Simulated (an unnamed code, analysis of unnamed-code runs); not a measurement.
# Calculated records

**K2TiF6 (P-3m1):Al_Ti (−1), core-level shifts**

The cell holds 54 atoms: 12 K, 5 Ti, 36 F and 1 Al. Cell: a = 9.876 Å, b = 9.876 Å, c = 9.207 Å, α = 90.0°, β = 90.0°, γ = 120.0°. It derives from K2TiF6 (space group P-3m1). Nearest the centre at fractional (0.333, 0.667, 0.500): Al35 at 0.01 Å, F49 at 1.82 Å, F47 at 1.82 Å, F53 at 1.82 Å, F14 at 1.83 Å, F16 at 1.83 Å, F11 at 1.83 Å, K32 at 3.38 Å.

- method: plane-wave PAW DFT, r2SCAN; single point of a charged defect supercell with a full core hole on one atom; PAW set soft_1 (and 1 further level or step)
- program: the unnamed code and analysis of the unnamed code runs 0.2.0
- settings of one run: cutoff 500 eV, 1×1×1 k-mesh, smearing width 0.01 eV, host energy dense -1162.48 eV/atom, host miss at planned k 0.0006507 eV/atom, planned k 1x1x1 Gamma-centred, hole atom 29, distance 4.527 Å, PAW set soft 1, cell from the host's, relaxed in a run of its own
- cost: 7 runs, 3.6 min in all on 4 threads of Arm Neoverse V1, shared host (the runs of this entry)
- notes: One k-point samples the zone, so gaps and level spacings can miss the band edges. The program’s warnings: stability check not made. What this leaves open: sampling at the zone centre alone can move energies of charged and open-shell states by tenths of an eV or more in cells of this size; r2SCAN makes the gap too small and tends to spread out bound carriers.
- shift of F 1s on F49, 1.8 Å from the centre: -0.73 eV
- shift of K 2p on K32, 3.4 Å from the centre: -0.21 eV
- shift of F 1s on F43, 3.9 Å from the centre: -0.00 eV
- shift of K 2p on K30, 4.5 Å from the centre: -0.00 eV

The largest shift is -0.73 eV, on F49: a lower binding energy, as for an atom that has gained charge or whose hole is screened by the defect's electrons. Total-energy differences hold the final-state screening. The far atom is only some ångströms off, so it stands for the bulk roughly; holes see their images.

[Hosts, paths, dates, database ids (printed as entryN), source tags and the programs' standing remarks are cut or masked in the printed files.]
